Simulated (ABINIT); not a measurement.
BN (P6_3mc), treated twice.

The database entry behind the starting cell has ideal inner coordinates that were not refined, so it need not match the best structure at ambient conditions.

```
B N
1.0
     2.53600    0.00000    0.00000
    -1.26800    2.19624    0.00000
     0.00000    0.00000    4.19900
B N
2 2
Direct
  0.66667 0.33333 0.00000
  0.33333 0.66667 0.50000
  0.66667 0.33333 0.37500
  0.33333 0.66667 0.87500
```

The cell and positions come from the Crystallography Open Database and are kept as given unless a step says otherwise. This is not the form that BN usually takes at ambient conditions.

The first (ABINIT, G0W0 on PBEsol, norm-conserving files, 3×3×2 mesh, 17 bands, screening to 87.1 eV, Godby-Needs plasmon pole) moved the gap on the mesh from 5.04 eV to 6.88 eV.

**Question.** What gap does the second give (ABINIT, QSGW on PBEsol, norm-conserving files, 3×3×2 mesh, 17 bands, screening to 87.1 eV, Godby-Needs plasmon pole, carried to self-consistency)?

7.53 eV, that is +0.66 eV from the first. Updating levels and orbitals weakens the screening, and without vertex terms the gap overshoots.

The 3×3×2 mesh is coarse for this cell, which bears on the long-range parts of exchange and screening.

In the updated screening the q = 0 part is built from Kohn-Sham bands under a rigid shift, the other q from the quasiparticle levels.

Measured cost of this study's runs, whether or not they are used above (ABINIT, PBEsol, BN, 4 atoms, cutoff 36 Ha), all on 4 MPI ranks of AMD EPYC 7571, shared host:

| run | k-mesh | bands | screening cutoff | frequencies | runs | wall time |
| --- | --- | --- | --- | --- | --- | --- |
| SCF | 9×9×6 | – | – | – | 1 | 29 s |
| states at fixed density | 3×3×2 | 21 | – | – | 1 | 8.6 s |
| screening | 3×3×2 | 17 | 3.2 Ha | plasmon pole | 1 | 5.6 s |
| G0W0 self-energy | 3×3×2 | 17 | 3.2 Ha | plasmon pole | 1 | 6.1 s |
| QSGW self-energy, one cycle | 3×3×2 | 17 | 3.2 Ha | plasmon pole | 6 | 14 to 23 s each |
| screening, one cycle | 3×3×2 | 17 | 3.2 Ha | plasmon pole | 10 | 4.5 to 6 s each |

Each time is that of one step. Some steps read the files of earlier runs, which need not all be listed here.

[Paths, hosts, dates, memory and timing lines, banners, echoed tables and standing remarks are left out of the program output.]

[Logs are printed without paths, hosts, clocks, repeated set-up lines and the standing remarks that a program may print on its own settings, such as how far it seeks lower states.]

[Runs of the session that timed out or met a known fault of the program may be left out.]

[Hosts, paths, dates, database ids (printed as entryN), source tags and the programs' standing remarks are cut or masked in the printed files.]

[G0W0 gaps are taken among the corrected bands and points alone; a level outside them can change the order at an edge.]

[Where the unnamed code stands beside ABINIT at settings called matched, ABINIT's density can come from a denser mesh and the files from another edition; pairs whose starting gaps differed by over 0.03 eV were left out, so agreement reads better than it is.]
